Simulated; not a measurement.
# Al_Si in SiC (F-43m), charge −1

One charge state (−1) of a substitutional impurity in SiC (F-43m), run in a cell of 54 host atoms with 1 Si taken out and 1 Al put in.

Main program and level: unnamed code; plane-wave PAW DFT, r2SCAN; relaxation and single points of a defect supercell at fixed charge in a uniform background.

**1. Starting point**

The cell holds 54 atoms: 26 Si, 27 C and 1 Al. Its edges and angles: a = 9.242 Å, b = 9.242 Å, c = 9.242 Å, α = 60.0°, β = 60.0°, γ = 60.0°. It derives from SiC (space group F-43m). Nearest the centre at fractional (0.333, 0.667, 0.667): Al35 at 0.00 Å, C30 at 1.89 Å, C34 at 1.89 Å, C36 at 1.89 Å, C18 at 1.89 Å, Si25 at 3.08 Å, Si23 at 3.08 Å, Si13 at 3.08 Å. The cell carries charge −1.

Known beforehand: the electronic dielectric constant, 7.06, and the static one, 10.43, computed on the host (DFPT, PBEsol, on the r2SCAN cell), and a cell off the functional's own equilibrium shifts the ionic part.

The cell's shortest repeat is 9.2 Å.

**2. Relaxing the atoms, r2SCAN**

Random displacements of about 0.05 Å break the site symmetry at the start, so that the relaxation can reach a distorted minimum if there is one. Forces are taken on a 2×2×2 shifted mesh. The cell holds 1 electron more than the neutral one, with a uniform background that keeps it neutral on the whole.

qm1.relax/input.yaml

```yaml
crystal:
  lattice:
    - [0.0, 6.53488873, 6.53488873]
    - [6.53488873, 0.0, 6.53488873]
    - [6.53488873, 6.53488873, 0.0]
  atoms:
    - { symbol: Si, position: [0.0, 0.0, 0.0] }
    - { symbol: C, position: [0.08333333, 0.08333333, 0.08333333] }
    - { symbol: Si, position: [0.0, 0.0, 0.33333333] }
    - { symbol: C, position: [0.08333333, 0.08333333, 0.41666667] }
    - { symbol: Si, position: [0.0, 0.0, 0.66666667] }
    - { symbol: C, position: [0.08333333, 0.08333333, 0.75] }
    - { symbol: Si, position: [0.0, 0.33333333, 0.0] }
    - { symbol: C, position: [0.08333333, 0.41666667, 0.08333333] }
    - { symbol: Si, position: [0.0, 0.33333333, 0.33333333] }
    - { symbol: C, position: [0.08333333, 0.41666667, 0.41666667] }
    - { symbol: Si, position: [0.0, 0.33333333, 0.66666667] }
    - { symbol: C, position: [0.08333333, 0.41666667, 0.75] }
    - { symbol: Si, position: [0.0, 0.66666667, 0.0] }
    - { symbol: C, position: [0.08333333, 0.75, 0.08333333] }
    - { symbol: Si, position: [0.0, 0.66666667, 0.33333333] }
    - { symbol: C, position: [0.08333333, 0.75, 0.41666667] }
    - { symbol: Si, position: [0.0, 0.66666667, 0.66666667] }
    - { symbol: C, position: [0.08333333, 0.75, 0.75] }
    - { symbol: Si, position: [0.33333333, 0.0, 0.0] }
    - { symbol: C, position: [0.41666667, 0.08333333, 0.08333333] }
    - { symbol: Si, position: [0.33333333, 0.0, 0.33333333] }
    - { symbol: C, position: [0.41666667, 0.08333333, 0.41666667] }
    - { symbol: Si, position: [0.33333333, 0.0, 0.66666667] }
    - { symbol: C, position: [0.41666667, 0.08333333, 0.75] }
    - { symbol: Si, position: [0.33333333, 0.33333333, 0.0] }
    - { symbol: C, position: [0.41666667, 0.41666667, 0.08333333] }
    - { symbol: Si, position: [0.33333333, 0.33333333, 0.33333333] }
    - { symbol: C, position: [0.41666667, 0.41666667, 0.41666667] }
    - { symbol: Si, position: [0.33333333, 0.33333333, 0.66666667] }
    - { symbol: C, position: [0.41666667, 0.41666667, 0.75] }
    - { symbol: Si, position: [0.33333333, 0.66666667, 0.0] }
    - { symbol: C, position: [0.41666667, 0.75, 0.08333333] }
    - { symbol: Si, position: [0.33333333, 0.66666667, 0.33333333] }
    - { symbol: C, position: [0.41666667, 0.75, 0.41666667] }
    - { symbol: Al, position: [0.33333333, 0.66666667, 0.66666667] }
    - { symbol: C, position: [0.41666667, 0.75, 0.75] }
    - { symbol: Si, position: [0.66666667, 0.0, 0.0] }
    - { symbol: C, position: [0.75, 0.08333333, 0.08333333] }
    - { symbol: Si, position: [0.66666667, 0.0, 0.33333333] }
    - { symbol: C, position: [0.75, 0.08333333, 0.41666667] }
    - { symbol: Si, position: [0.66666667, 0.0, 0.66666667] }
    - { symbol: C, position: [0.75, 0.08333333, 0.75] }
    - { symbol: Si, position: [0.66666667, 0.33333333, 0.0] }
    - { symbol: C, position: [0.75, 0.41666667, 0.08333333] }
    - { symbol: Si, position: [0.66666667, 0.33333333, 0.33333333] }
    - { symbol: C, position: [0.75, 0.41666667, 0.41666667] }
    - { symbol: Si, position: [0.66666667, 0.33333333, 0.66666667] }
    - { symbol: C, position: [0.75, 0.41666667, 0.75] }
    - { symbol: Si, position: [0.66666667, 0.66666667, 0.0] }
    - { symbol: C, position: [0.75, 0.75, 0.08333333] }
    - { symbol: Si, position: [0.66666667, 0.66666667, 0.33333333] }
    - { symbol: C, position: [0.75, 0.75, 0.41666667] }
    - { symbol: Si, position: [0.66666667, 0.66666667, 0.66666667] }
    - { symbol: C, position: [0.75, 0.75, 0.75] }
  host:
    repeats: [3, 3, 3]
    atoms:
      - { symbol: Si, position: [0.0, 0.0, 0.0] }
      - { symbol: C, position: [0.25, 0.25, 0.25] }
total_charge: -1
basis:
  ecutwfc: 500
  xc_grid: 2
hamiltonian:
  xc: r2scan
  pseudopotentials: { kind: paw, paw: { folder: soft_1 } }
kpoints:
  mp_grid: { grid: [2, 2, 2], shift: [0.5, 0.5, 0.5] }
scf:
  occupations: { method: fixed }
  max_iter: 100
output:
  forces: true
  charged_corrections:
    epsilon: 7.06
    static_epsilon: 10.43
    defect_position: [0.333333, 0.666667, 0.666667]
relax:
  f_tol: 0.02
  max_steps: 80
  random_displacement: { amplitude: 0.05, seed: 8507 }
checkpoint:
  write: "../qm1.relax.run"
  compress: false
  write_wavefunctions: true
  write_every: 100000
```

Run with:

```bash
$ dft run input.yaml --threads 4 --pin off --max-ram 7536MiB --backend cpu --events-out ev --progress --plain --runs-dir out
```

Numbers of over 12 decimals in the logs are rounded to 6 here.

Output:

```text
[... repeated set-up lines and file paths are left out, and long positions are rounded to six places ...]
Engine: dft, x86_64-unknown-linux-gnu
Pseudopotentials: kind: paw
Pseudopotential: Si, paw, valence charge 4, recommended cutoff 500 eV (meta_gga), soft_1/Si.paw
Pseudopotential: C, paw, valence charge 4, recommended cutoff 500 eV (meta_gga), soft_1/C.paw
Pseudopotential: Al, paw, valence charge 3, recommended cutoff 500 eV (meta_gga), soft_1/Al.paw
Functional definition: r2SCAN
  parameter k0 = 0.174
  parameter k1 = 0.065
  parameter a1 = 4.9479
  exchange = r2scan_x(k0 = k0, k1 = k1, a1 = a1)
  correlation = r2scan_c
Crystal: 54 atoms, lattice volume = 558.142 Å³
Basis set: ecut = 500 eV, 14163 PW (Γ), exchange–correlation on 144×144×144 points (8 copies of the dense FFT grid, shifted against one another)
Bands: 162, of which v1, the nominal top of the filled ones, is band 108 counted from 1 (107 counted from 0)
Symmetry: 1 space group operations
k-points: 4 of 8 (time reversal used)
Non-local potential: Si, projectors of the file, l = 0: 2, l = 1: 2, l = 2: 1
Non-local potential: C, projectors of the file, l = 0: 2, l = 1: 2, l = 2: 1
Non-local potential: Al, projectors of the file, l = 0: 2, l = 1: 2, l = 2: 1
PAW form: soft (Blöchl's): semilocal exchange-correlation on the pseudo side does not see the compensation charge
PAW frozen core: Si, regenerated for the run's functional (the file was generated under x = pbe(κ = 0.804, μ = 0.219515), c = pbe(β = 0.066725))
PAW frozen core: C, regenerated for the run's functional (the file was generated under x = pbe(κ = 0.804, μ = 0.219515), c = pbe(β = 0.066725))
PAW frozen core: Al, regenerated for the run's functional (the file was generated under x = pbe(κ = 0.804, μ = 0.219515), c = pbe(β = 0.066725))
PAW one-centre angular grid: Si, 302 points (default); XC on 160 Gauss nodes
PAW one-centre angular grid: C, 302 points (default); XC on 219 of its mesh's 2255 points in the sphere
PAW one-centre angular grid: Al, 302 points (default); XC on 160 Gauss nodes
Initial density: superposition of atomic densities (chi_scale 0.1, normalization cell, long waves kept (reshape's long-wave potential 0.03 eV rms))
Initial wavefunctions: pseudopotential atomic-orbital guess
Functional: x = r2scan, c = r2scan; τ floored in thin density (d = 2e-4 eV/Å³)
SCF iter   1: F=—  HF=-23983.937210 eV  |F-HF|=—  |Δ(HF+E_count)|=         —  Δρ=1.33e-1  dr2=1.23e2  dr2_τ=1.42e1  ethr=3.10e-3  ⟨swp⟩=5.0  Hψ=2269  notcnv=0  defer=204
preconditioner: auto → Resta (q_TF=auto, 2.329 Å⁻¹)  ε∞=3.9  [insulator: Δε(μ)=3.623 eV  Ē_g=13.608 eV  n_scr=112 (ndim 8)  ℏωp=23.1 eV  f_vac=0.000  ε∞_Penn≈3.9]
SCF iter   2: F=—  HF=-23953.414065 eV  |F-HF|=—  |Δ(HF+E_count)|=    3.05e1  Δρ=4.93e-2  dr2=1.30e1  dr2_τ=1.38e0  ethr=3.10e-3  ⟨swp⟩=3.2  Hψ=1418  notcnv=0  defer=195
SCF iter   3: F=—  HF=-23954.095027 eV  |F-HF|=—  |Δ(HF+E_count)|=   6.81e-1  Δρ=1.88e-2  dr2=1.29e0  dr2_τ=4.37e-2  ethr=3.10e-3  ⟨swp⟩=2.2  Hψ=877  notcnv=0  defer=204
SCF iter   4: F=—  HF=-23954.343243 eV  |F-HF|=—  |Δ(HF+E_count)|=   2.48e-1  Δρ=1.66e-3  dr2=1.04e-2  dr2_τ=1.25e-3  ethr=5.98e-4  ⟨swp⟩=3.0  Hψ=1124  notcnv=0  defer=204
SCF iter   5: F=—  HF=-23954.345174 eV  |F-HF|=—  |Δ(HF+E_count)|=   1.93e-3  Δρ=3.84e-4  dr2=7.80e-4  dr2_τ=5.98e-5  ethr=4.81e-6  ⟨swp⟩=2.2  Hψ=900  notcnv=0  defer=208
SCF iter   6: F=—  HF=-23954.345200 eV  |F-HF|=—  |Δ(HF+E_count)|=   2.67e-5  Δρ=1.13e-4  dr2=7.85e-5  dr2_τ=1.06e-5  ethr=3.61e-7  ⟨swp⟩=2.0  Hψ=824  notcnv=0  defer=208
SCF iter   7: F=-23954.345197 eV  HF=-23954.345198 eV  |F-HF|=4.50e-7  |Δ(HF+E_count)|=   2.70e-6  Δρ=2.94e-5  dr2=4.50e-6  dr2_τ=3.77e-7  ethr=4.63e-9  ⟨swp⟩=5.0  Hψ=2217  notcnv=0
SCF 1 converged in 7 iterations: F = -23954.345197 eV  dr2 = 4.50e-6
  greatest PAW one-centre occupation: 0.666 electrons in one spin orbital (limit 2), on the C atom at site 33 (counted from 0), in its partial waves of l = 0
relax step   1: F+E_penalty+E_count = -23954.34519729 eV  Δ(F+E_penalty+E_count) = +0.000e0 eV  max|allowed force component| = 2.582e0 eV/Å  Δτ_max = 0.0000 Å  (7 SCF iters, dr2 threshold 1.00e-5 eV, accepted)
[... the SCF cycles and remarks between the steps are left out from here to the last step ...]
relax step   2: F+E_penalty+E_count = -23955.72651525 eV  Δ(F+E_penalty+E_count) = -1.381e0 eV  max|allowed force component| = 1.307e0 eV/Å  Δτ_max = 0.0684 Å  (5 SCF iters, dr2 threshold 1.00e-4 eV, accepted)
relax step   3: F+E_penalty+E_count = -23956.12151253 eV  Δ(F+E_penalty+E_count) = -3.950e-1 eV  max|allowed force component| = 5.420e-2 eV/Å  Δτ_max = 0.0475 Å  (5 SCF iters, dr2 threshold 1.00e-4 eV, accepted)
relax step   4: F+E_penalty+E_count = -23956.12151334 eV  Δ(F+E_penalty+E_count) = -8.180e-7 eV  max|allowed force component| = 5.418e-2 eV/Å  Δτ_max = 0.0000 Å  (3 SCF iters, accepted)
SCF iter   1: F=—  HF=-23956.122371 eV  |F-HF|=—  |Δ(HF+E_count)|=         —  Δρ=2.15e-4  dr2=4.91e-4  dr2_τ=3.65e-4  ethr=2.09e-6  ⟨swp⟩=4.0  Hψ=1108  notcnv=0  defer=208
SCF iter   2: F=—  HF=-23956.122272 eV  |F-HF|=—  |Δ(HF+E_count)|=   9.90e-5  Δρ=1.09e-4  dr2=1.05e-4  dr2_τ=3.77e-7  ethr=2.28e-7  ⟨swp⟩=2.0  Hψ=912  notcnv=0  defer=208
SCF iter   3: F=—  HF=-23956.122249 eV  |F-HF|=—  |Δ(HF+E_count)|=   2.31e-5  Δρ=1.37e-5  dr2=9.14e-7  dr2_τ=1.37e-7  ethr=4.87e-8  ⟨swp⟩=2.0  Hψ=817  notcnv=0  defer=189
SCF iter   4: F=—  HF=-23956.122018 eV  |F-HF|=—  |Δ(HF+E_count)|=   2.30e-4  Δρ=5.33e-6  dr2=1.45e-7  dr2_τ=1.06e-8  ethr=4.63e-11  ⟨swp⟩=5.2  Hψ=2333  notcnv=0
SCF iter   5: F=-23956.122018 eV  HF=-23956.122018 eV  |F-HF|=2.19e-9  |Δ(HF+E_count)|=   3.56e-8  Δρ=1.06e-6  dr2=8.15e-9  dr2_τ=7.03e-10  ethr=4.63e-11  ⟨swp⟩=4.0  Hψ=1852  notcnv=0
SCF 5 converged in 5 iterations: F = -23956.122018 eV  dr2 = 8.15e-9
relax step   5: F+E_penalty+E_count = -23956.12201830 eV  Δ(F+E_penalty+E_count) = -5.050e-4 eV  max|allowed force component| = 5.005e-3 eV/Å  Δτ_max = 0.0034 Å  (5 SCF iters, accepted)
NSCF: frozen V_eff on 4 k-points
the band table was solved once a step of the walk had ended and its energy, with any forces and stress, was formed, with the checks that follow a solve (3784 applications of the Hamiltonian). They found nothing against the state; [...]
iter 1 solved again at ethr=3.80e-12 eV; its pass at ethr=3.10e-3 eV (dr2=8.22e-9 eV) is discarded
SCF iter   1: F=—  HF=-23956.122018 eV  |F-HF|=—  |Δ(HF+E_count)|=         —  Δρ=1.06e-6  dr2=8.16e-9  dr2_τ=7.03e-10  ethr=3.80e-12  ⟨swp⟩=1.0  Hψ=1812  notcnv=0
SCF iter   2: F=-23956.122018 eV  HF=-23956.122018 eV  |F-HF|=3.27e-10  |Δ(HF+E_count)|=  1.38e-10  Δρ=5.57e-7  dr2=1.95e-9  dr2_τ=6.06e-11  ethr=3.78e-12  ⟨swp⟩=3.0  Hψ=1426  notcnv=0
SCF 6 converged in 2 iterations: F = -23956.122018 eV  dr2 = 1.95e-9
NSCF: frozen V_eff on 4 k-points
the band table was solved once a step of the walk had ended and its energy, with any forces and stress, was formed, with the checks that follow a solve (2434 applications of the Hamiltonian). They found nothing against the state; [...]
SCF converged after 2 iterations
Free energy (F): -23956.122018 eV
Harris-Foulkes:  -23956.122018 eV  (|F-HF|=3.27e-10)
Internal energy: -23956.122018 eV  (E = F + TS)
E sigma→0 (E₀):  -23956.122018 eV
Fermi energy:    9.367439 eV
--- Per-component energies (eV) ---
  E_band       = 689.291976
  E_kinetic    = 3616.906719
  E_local      = -2587.686636  (includes V_loc(G=0)·N_el)
  E_nonlocal   = 1180.719834
  E_hartree    = 883.709310
  E_xc         = -2734.148085
  E_vxc        = -3179.074945  (∫ρ·V_xc dr)
  E_paw        = -16696.372149  (= ΣΔE_a)
  E_vpaw       = -256.880612  (= ΣTr[D̂ρ^β])
  E_aug_tail   = 0.000380  (compensation charges beyond the density's cutoff)
  E_vtau       = 147.888695  (kinetic-family band-sum trace: ∫τ·v_τ [+ j·A + Jᵃ·Aᵃ] dr)
  E_ewald      = -7616.535128
  E_core_change = -2.716264  (= ΣΔE_core)
  E_smearing   = -0.000000  (= −TS)
  E_closure    = -0.000000  (closes the sum)
  E_deformation_potential = -18.074162  (in the stress; not in F)
  Σ components = -23956.122018   (vs F -23956.122018, Δ=0.00e0)
--- Forces (eV/Å), atoms counted from 1 ---
  atom   1  Si     0.00059980    -0.00007791    -0.00002600
  atom   2  C     -0.00030209    -0.00003187     0.00024488
  [... 2 atoms left out ...]
  atom   5  Si     0.00016297    -0.00019570     0.00457945
  [... 7 atoms left out ...]
  atom  13  Si     0.00007816     0.00439828    -0.00019650
  [... 4 atoms left out ...]
  atom  18  C      0.00218717    -0.00268060    -0.00242802
  [... 4 atoms left out ...]
  atom  23  Si     0.00017013    -0.00428283     0.00001204
  [... 6 atoms left out ...]
  atom  30  C     -0.00237190     0.00178532    -0.00233501
  atom  31  Si     0.00038102     0.00016813    -0.00429722
  [... 2 atoms left out ...]
  atom  34  C     -0.00242172    -0.00261613     0.00208836
  atom  35  Al     0.00000853     0.00025842    -0.00019194
  atom  36  C      0.00209829     0.00193135     0.00236335
  [... 16 atoms left out ...]
  atom  53  Si    -0.00427887     0.00034053     0.00023790
  [... 1 atom left out ...]
  max |Σ_I F_I| component: 5.86e-3 eV/Å
--- Charged-cell corrections in eV (Makov–Payne, q = -1.000 e, ε = 10.430) ---
  F (periodic)     = -23956.122018  (uncorrected; the corrections below are reported, never added to it)
  E_corr1          = +0.242156  (monopole, q²α_M/2εL)
  F Makov-Payne    = -23955.879862  (F + E_corr1; no measured alignment; for a localised charge, not one spread in a band: unchecked)
  no potential alignment in this run, which stands beside a crystal: run the host's input off dft write-host-input, and read the two finished runs by dft place-levels (neither reads a slab, a wire or a sheet, whose cell leaves a vacuum)
--- Band table (eV) ---
  k-point 0: bands = ["-6.7191", "-5.6276", "-4.9597", "-4.9597", [... 154 left out ...] "17.9858", "17.9858", "18.2798", "18.4724"]
  k-point 1: bands = ["-6.3570", "-5.9817", "-5.6203", "-5.2936", [... 154 left out ...] "17.9455", "17.9653", "18.1040", "18.1858"]
  [... further k-points left out ...]
--- Relaxed structure (5 steps of the walk, 5 accepted, 0 SCFs on fresh bases) ---
  F+E_penalty+E_count = -23956.12201830 eV   max|allowed force component| = 5.005e-3 eV/Å
  atoms:
    - { symbol: Si, position: [0.000801, -0.001112, 0.000280] }
    - { symbol: C, position: [0.083820, 0.082586, 0.083983] }
    [... 2 atoms left out ...]
    - { symbol: Si, position: [-0.000198, -0.002727, 0.668618] }
    [... 7 atoms left out ...]
    - { symbol: Si, position: [-0.000194, 0.667227, -0.001341] }
    [... 4 atoms left out ...]
    - { symbol: C, position: [0.073548, 0.752683, 0.754070] }
    [... 4 atoms left out ...]
    - { symbol: Si, position: [0.335081, -0.002743, 0.668612] }
    [... 6 atoms left out ...]
    - { symbol: C, position: [0.420539, 0.405700, 0.754067] }
    - { symbol: Si, position: [0.335084, 0.667219, -0.001358] }
    [... 2 atoms left out ...]
    - { symbol: C, position: [0.420544, 0.752683, 0.407073] }
    - { symbol: Al, position: [0.333756, 0.665917, 0.667280] }
    - { symbol: C, position: [0.420532, 0.752675, 0.754063] }
    [... 16 atoms left out ...]
    - { symbol: Si, position: [0.665113, 0.667219, 0.668613] }
    [... 1 atom left out ...]
```

It took 2.3 min on 4 threads of Intel Xeon Platinum 8259CL at 2.50GHz (Skylake/Cascade Lake), shared host; peak memory 2.8 GiB.

The steps of the relaxation:

| step | energy less that of the first step (eV) | largest force component (eV/Å) |
| --- | --- | --- |
| 1 | 0.0000 | 2.5824 |
| 2 | -1.3813 | 1.3067 |
| 3 | -1.7763 | 0.0542 |
| 4 | -1.7763 | 0.0542 |
| 5 | -1.7768 | 0.0050 |

The atoms that moved most (Å, from the sites as typed, ahead of the random displacement, the mean shift of all atoms taken out):

| atom | dx | dy | dz | length |
| --- | --- | --- | --- | --- |
| C36 | 0.045 | 0.045 | 0.045 | 0.077 |
| C34 | -0.045 | -0.045 | 0.045 | 0.077 |
| C18 | 0.045 | -0.045 | -0.044 | 0.077 |
| C30 | -0.044 | 0.045 | -0.044 | 0.077 |
| Si47 | 0.004 | -0.004 | -0.017 | 0.018 |
| Si25 | -0.017 | -0.004 | 0.004 | 0.018 |
| Si13 | -0.004 | -0.017 | 0.004 | 0.018 |
| Si51 | 0.004 | -0.017 | -0.004 | 0.018 |

The largest force component ends at 0.0050 eV/Å, within the tolerance of 0.02 eV/Å. The energy fell by 1.78 eV, counted from the randomly displaced start.

Neighbours of Al35 at the end:

| atom | distance (Å) |
| --- | --- |
| C34 | 1.963 |
| C18 | 1.963 |
| C30 | 1.964 |
| C36 | 1.964 |
| Si33 | 3.074 |
| Si17 | 3.074 |
| Si29 | 3.074 |
| Si21 | 3.074 |
| Si5 | 3.074 |
| Si51 | 3.074 |
| Si13 | 3.074 |
| Si23 | 3.074 |
| Si47 | 3.075 |
| Si25 | 3.075 |
| Si53 | 3.075 |
| Si31 | 3.075 |

(Part 1 of 2 ends here.)

[Logs are printed without paths, hosts, clocks, repeated set-up lines and the standing remarks that a program may print on its own settings, such as how far it seeks lower states.]

[Hosts, paths, dates, database ids (printed as entryN), source tags and the programs' standing remarks are cut or masked in the printed files.]

[A defect's name tells the site on which it was built; relaxed atoms can leave that site.]

[For some hosts the program warned that the k-mesh of the response run may be too coarse for force constants and the static dielectric constant; such warnings are not shown here.]
